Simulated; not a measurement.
# NbC (Niobocarbide, Fm-3m): modes against uniaxial strain along [110], part 2 of 2

Aim: how do the optical modes of NbC (Niobocarbide, Fm-3m) shift and split under this strain?

DFT LDA, scalar-relativistic, plane waves, PAW; PAW set soft_1.

So far, highest optical mode at the zone centre (no LO-TO term) (cm⁻¹): step 5 (zone-centre response at rest) 555; step 7 (strain 4 %) 564.

### 8. Relaxation of a member: uniaxial strain of -4 % along [110]

The cell takes a uniaxial strain of -4 % along [110]. The strained length and the angles are held, while the rest of the cell and the atoms relax.

The input, input.yaml:

```yaml
crystal:
  lattice:
    - [-0.0580788866, 2.182986193, 2.2200954504]
    - [2.182986193, -0.0580788866, 2.2200954504]
    - [2.1249073064, 2.1249073064, 0.0]
  atoms:
    - { symbol: C, position: [0.5, 0.5, 0.5] }
    - { symbol: Nb, position: [0.0, 0.0, 0.0] }
  conventional_axes: [[0, 0, 1], [1, -1, 0], [1, 1, -1]]
kpoints:
  mp_grid: { grid: [16, 16, 16] }
hamiltonian:
  xc: lda
  pseudopotentials: { kind: paw, paw: { folder: soft_1 }, xc_functional: pbe }
scf:
  occupations: { method: methfessel_paxton, width: 0.2 }
output:
  forces: true
  stress: true
  eigenvalues: true
relax:
  adjacent_minimum: "off"
  f_tol: 0.001
  max_steps: 60
  cell: { stress_tol: 0.01, fix: [a, angles] }
```

Started as:

```
$ dft run input.yaml --threads 4 --pin off --max-ram 10240MiB --backend cpu --events-out ev --progress --plain --runs-dir out
```

Numbers of over 12 decimals in the logs are rounded to 6 here.

What it wrote:

```text
[...]
Crystal: 2 atoms, lattice volume = 21.144 Å³
Basis set: ecut = 420 eV, 403 PW (Γ)
Bands: 13, of which v1, the nominal top of the filled ones, is band 9 counted from 1 (8 counted from 0)
Symmetry: 8 space group operations
[...]
k-points: 621 of 4096
[...]
k-point 620: bands = [... 5 lower, 15.1074, 15.6399, 18.0596, 18.6651, 21.7565, 23.0705, 23.0707, 26.5503, ... 4 higher]
--- Relaxed structure (6 steps of the walk, 6 accepted, 2 SCFs on fresh bases) ---
[...]
cell:  # Å, volume = 21.2584 Å³
    - [-0.063136, 2.188043, 2.222034]
    - [2.188043, -0.063136, 2.222034]
    - [2.124907, 2.124907, 0.0]
  atoms:
    - { symbol: C, position: [0.5, 0.5, 0.5] }
    - { symbol: Nb, position: [0, 0, 0] }
[key lines of the parts left out:]
SCF converged after 4 iterations
Free energy (F): -4686.808640 eV
Fermi energy:    19.571693 eV
P = ⅓ Tr σ = 7.2178 GPa (72.178 kbar)
```

Elapsed: 25 s, on 4 threads of Arm Neoverse V1, shared host; peak memory 0.51 GiB.

Relaxation path:

| step | energy less that of the first step (eV) | largest force component (eV/Å) | pressure (GPa) | volume (Å³) |
| --- | --- | --- | --- | --- |
| 1 | 0.0000 | 0.0000 | 9.21 | 21.14 |
| 2 | -0.0006 | 0.0000 | 6.22 | 21.32 |
| 3 | -0.0009 | 0.0000 | 7.19 | 21.26 |
| 4 | -0.0009 | 0.0000 | 7.21 | 21.26 |
| 5 | -0.0009 | 0.0000 | 7.22 | 21.26 |
| 6* | -0.0010 | 0.0000 | 7.23 | 21.26 |
| 7 | -0.0010 | 0.0000 | 7.22 | 21.26 |
| 8* | -0.0010 | 0.0000 | 7.22 | 21.26 |

Relaxation steps marked * repeat the geometry before them on a plane-wave basis chosen anew for their cell, so energy and pressure can jump there.

The run keeps the 8 symmetry operations that it works with, so distortions that break them were not tested.

| conventional cell, symmetrised | before | after | change |
| --- | --- | --- | --- |
| a (Å) | 3.005 | 3.005 | +0.0 % |
| b (Å) | 3.169 | 3.184 | +0.5 % |
| c (Å) | 4.440 | 4.444 | +0.1 % |
| volume (Å³/atom) | 10.57 | 10.63 | +0.5 % |

Final coordinates:

```
C Nb
1.0
    -0.06314    2.18804    2.22203
     2.18804   -0.06314    2.22203
     2.12491    2.12491    0.00000
C Nb
1 1
Direct
  0.50000 0.50000 0.50000
  0.00000 0.00000 0.00000
```

Numbers from this step:

```yaml
pressure: 7.218 GPa
volume_per_atom: 10.63 Å³
```

The forces vanish by symmetry.

The cell grew by 0.5 % in volume.

### 9. Modes of this member: uniaxial strain of -4 % along [110]

The zone-centre modes follow for uniaxial strain of -4 % along [110].

input.yaml, the sections that differ from step 8:

```yaml
crystal:
  lattice:
    - [-0.0631361053, 2.1880434117, 2.2220343359]
    - [2.1880434117, -0.0631361053, 2.2220343359]
    - [2.1249073064, 2.1249073064, 0.0]
  atoms:
    - { symbol: C, position: [0.5, 0.5, 0.5] }
    - { symbol: Nb, position: [0.0, 0.0, 0.0] }
output:
  eigenvalues: true
phonons:
  method: dfpt
# kpoints, hamiltonian, scf: as in step 8
# relax: removed
```

What it wrote:

```text
[...]
Crystal: 2 atoms, lattice volume = 21.258 Å³
Basis set: ecut = 420 eV, 411 PW (Γ), exchange–correlation on 48×48×48 points (8 copies of the dense FFT grid, shifted against one another)
Bands: 13, of which v1, the nominal top of the filled ones, is band 9 counted from 1 (8 counted from 0)
Symmetry: 8 space group operations
k-points: 1098 of 4096 (irreducible under 4 space group operations)
[...]
k-point 2: bands = [... 5 lower, 16.9654, 16.9854, 17.2530, 18.4969, 18.7597, 20.0799, 22.2862, 22.4576, ... 4 higher]
  k-point 1097: bands = [... 5 lower, 15.1074, 15.6399, 18.0596, 18.6651, 21.7565, 23.0705, 23.0707, 26.5503, ... 4 higher]
[...]
ASR residual: 3.910e-5 → 0.000e0 eV/Å²; symmetrization residual: 1.136e-6 eV/Å²
  ASR residual per site (eV/Å²): 5.80e-6 3.91e-5
  Γ frequencies (cm⁻¹): 0.00 0.00 0.00 534.77 589.40 591.79
[...]
[key lines of the parts left out:]
SCF converged after 10 iterations
Free energy (F): -4686.808640 eV
Fermi energy:    19.571693 eV
```

The job ended after 40 s (4 threads; peak memory 1.2 GiB).

This step gave:

```yaml
sum_rule_residual_before_enforcement: 3.91e-5 eV/Å²
highest_optical_mode_at_the_zone_centre_no_lo_to_term: 591.8 cm⁻¹
lowest_optical_zone_centre_mode: 534.8 cm⁻¹
```

Patterns of degenerate modes are one choice out of their space. The modes at Γ (shares of kinetic energy by element, %):

| mode | frequency (cm⁻¹) | symmetry | C % | Nb % |
| --- | --- | --- | --- | --- |
| 1 | 0.0 | acoustic | 11 | 89 |
| 2 | 0.0 | acoustic | 11 | 89 |
| 3 | 0.0 | acoustic | 11 | 89 |
| 4 | 534.8 | B1u | 89 | 11 |
| 5 | 589.4 | B3u | 89 | 11 |
| 6 | 591.8 | B2u | 89 | 11 |

The lowest optical mode is real, 535 cm⁻¹, and the highest lies at 591.8 cm⁻¹.

Between step 5 and this run (strain -4 %) the value for the highest optical mode at the zone centre (no LO-TO term) moves from 555 cm⁻¹ to 592 cm⁻¹ (+7 %).

### 10. The series together

The members are set side by side, also those not shown above.

Stress is positive in compression; energies are extrapolated to zero smearing, and E0 is that at rest; the edges not held and the atoms are relaxed in each cell; all runs use 16×16×16 k points and Methfessel-Paxton smearing of 0.2 eV. State of the crystal along the series:

| strain (%) | stress along the axis (GPa) | free strain along [-110] (%) | free strain along [001] (%) | E - E0 (meV/atom) |
| --- | --- | --- | --- | --- |
| -4 | 21.65 | 1.705 | 0.3881 | 29.02 |
| -3 | 15.98 | 1.248 | 0.3004 | 16.09 |
| -2 | 10.48 | 0.8144 | 0.2041 | 7.049 |
| -1 | 5.157 | 0.3993 | 0.1033 | 1.741 |
| 0 | 0.007305 | 0 | 0 | 0 |
| 1 | -5.006 | -0.3811 | -0.1001 | 1.695 |
| 2 | -9.857 | -0.7482 | -0.1997 | 6.715 |
| 3 | -14.43 | -1.105 | -0.3051 | 14.9 |
| 4 | -18.57 | -1.459 | -0.426 | 25.98 |

Optical modes are counted from below at rest and tracked from member to member by their patterns, and modes that stay within 0.3 cm⁻¹ of each other stand once; labels, where given, are those at rest; the edges not held and the atoms are relaxed in each cell; all runs use 16×16×16 k points and Methfessel-Paxton smearing of 0.2 eV. Optical modes along the series:

| strain (%) | optical mode 1 T1u, moving along [110] (cm⁻¹) | optical mode 2 T1u, moving along [-110] (cm⁻¹) | optical mode 3 T1u, moving along [001] (cm⁻¹) |
| --- | --- | --- | --- |
| -4 | 589.4 | 591.8 | 534.8 |
| -3 | 581.1 | 582.9 | 540.5 |
| -2 | 572.9 | 573.6 | 545.9 |
| -1 | 564.3 | 564 | 550.6 |
| 0 | 554.6 | 554.6 | 554.6 |
| 1 | 543.1 | 545.4 | 557.7 |
| 2 | 530.1 | 536.4 | 560.2 |
| 3 | 516.7 | 527 | 562.3 |
| 4 | 504.4 | 516.9 | 564.5 |

Value and slope at zero strain of a cubic (a lower polynomial where under five rows exist) through the rows within 2 % of rest. Slopes at rest:

| mode | frequency (cm⁻¹) | shift per percent of strain (cm⁻¹) | shift per GPa of compressive stress (cm⁻¹) |
| --- | --- | --- | --- |
| optical mode 1 T1u, moving along [110] | 554.5 | -10.57 | 2.08 |
| optical mode 2 T1u, moving along [-110] | 554.6 | -9.31 | 1.83 |
| optical mode 3 T1u, moving along [001] | 554.5 | 3.53 | -0.7 |

### 11. What came out

| Quantity | Value |
| --- | --- |
| members | 9 |
| highest optical mode at the zone centre (no LO-TO term), at rest | 554.6 cm⁻¹ |
| Young’s modulus along [110] | 508 GPa |
| optical mode 1 T1u, moving along [110], shift per percent | -10.57 cm⁻¹ |
| optical mode 2 T1u, moving along [-110], shift per percent | -9.31 cm⁻¹ |
| optical mode 3 T1u, moving along [001], shift per percent | 3.53 cm⁻¹ |

What this shows: The stress changes by 5.08 GPa for each percent, a Young’s modulus of 508 GPa along [110]. For each percent the free edges respond with -0.39 % along [-110] and -0.10 % along [001]. The strain lowers the symmetry: the level at 554.6 cm⁻¹ splits, into 589.4, 591.8 and 534.8 cm⁻¹ at -4 %. Within 2 % of rest optical mode 3 T1u, moving along [001] bends away from a straight line, so a single slope holds only near rest. The fastest shift in the table of slopes is -10.6 cm⁻¹ for each percent (optical mode 1 T1u, moving along [110]), or 2.1 cm⁻¹ for each GPa of compressive stress. For small strain, the measured shift of a line that Raman or infrared light can see, divided by its slope, estimates the stress, if the state of stress is of this kind. These are harmonic frequencies at zero temperature: anharmonic shifts, linewidths and thermal expansion are left out. With no gap, or one that is small against the smearing, the frequencies hang on the k mesh and the smearing, most of all near Kohn anomalies. The runs are without spin polarisation, although the cell has an odd electron count. The PAW files were made for PBE; the program adapts parts of them to the functional of the run, but their partial waves stay those of PBE, an approximation that was not tested in this session. Only the zone centre was solved, so an instability at another wavevector cannot show here.

[Logs are printed without paths, hosts, clocks, repeated set-up lines and the standing remarks that a program may print on its own settings, such as how far it seeks lower states.]

[Hosts, paths, dates, database ids (printed as entryN), source tags and the programs' standing remarks are cut or masked in the printed files.]
